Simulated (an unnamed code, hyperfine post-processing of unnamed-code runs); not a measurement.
# Reading the 7Li spectrum of Li2MnP2O7

Calculated values: DFT, PBEsol+U, plane-wave PAW, default files (PAW set soft_2), collinear spin, scalar-relativistic (unnamed code), contact and point-dipole shifts scaled to 340 K with Θ = 0 K (a pure Curie law); spin-only moments, above the ordering temperature.

```xyz
24
Lattice="6.8165 0.0000 0.0000 0.0023 7.2552 0.0000 3.4054 3.6261 6.5342" Properties=species:S:1:pos:R:3 pbc="T T T"
Mn   10.2200   10.8760    6.5325
Mn    0.0058    3.6219    0.0017
P     2.1517    5.4408    1.4680
P     4.6661    1.8149    1.4671
P     5.5582    9.0691    5.0671
P     8.0726    5.4402    5.0663
O     8.9513    4.1697    5.0078
O     4.6746    3.0825    5.0100
O     1.2722    4.1709    1.5262
O     5.5493    3.0821    1.5243
O     4.6743    7.8023    5.0102
O     8.9591    6.7050    5.0114
O     1.2660    6.7062    1.5232
O     5.5504    7.8019    1.5238
O     3.5705    1.8148    2.5034
O     3.2467    5.4435    2.5049
O     6.9776    5.4438    4.0293
O     6.6537    9.0682    4.0308
O     2.8608    5.4411    0.0007
O     3.9580    1.8144   -0.0007
Li    3.4063    3.6280    3.4592
Li    6.8159    3.6281    3.0754
Li    3.4094    7.2559    3.4612
Li    6.8160    7.2556    3.0727
```

7Li MAS at 11.7 T (193.6 MHz), 60 kHz, 340 K; contact and dipolar shift alone, no orbital or quadrupolar part; lines under 1.5 % of the strongest are left out. Lines of the NMR spectrum (strongest = 100):

| position (ppm) | intensity |
| --- | --- |
| -1123.3 | 5.0 |
| -813.4 | 29 |
| -503.5 | 100 |
| -193.6 | 89 |
| 116.3 | 49 |
| 426.1 | 11 |
| 736.0 | 51 |
| 1045.9 | 34 |
| 1355.8 | 27 |
| 1665.7 | 10 |
| 1975.6 | 3.6 |

Q: Find the isotropic shifts among the lines and assign them to the Li sites.

Sidebands are spaced by 310 ppm (the spinning rate over the resonance of 193.6 MHz). An isotropic line need not be the tallest: it is the area-weighted centre of its own family of sidebands, and the one that stays put when the rate is changed. Isotropic shifts: 116 ppm for atom 21 and the 3 atoms equivalent to it (1 Mn through links of 96° (2)), reduced anisotropy 1624 ppm.

The run (unnamed code, SCF and fields at the nuclei, PBEsol+U, spin-polarised, Li2MnP2O7, 24 atoms, k-mesh 4×4×4, cutoff 420 eV) took 2.5 min on 4 threads of Arm Neoverse V1, shared host.

[Logs are printed without paths, hosts, clocks, repeated set-up lines and the standing remarks that a program may print on its own settings, such as how far it seeks lower states.]

[Hosts, paths, dates, database ids (printed as entryN), source tags and the programs' standing remarks are cut or masked in the printed files.]
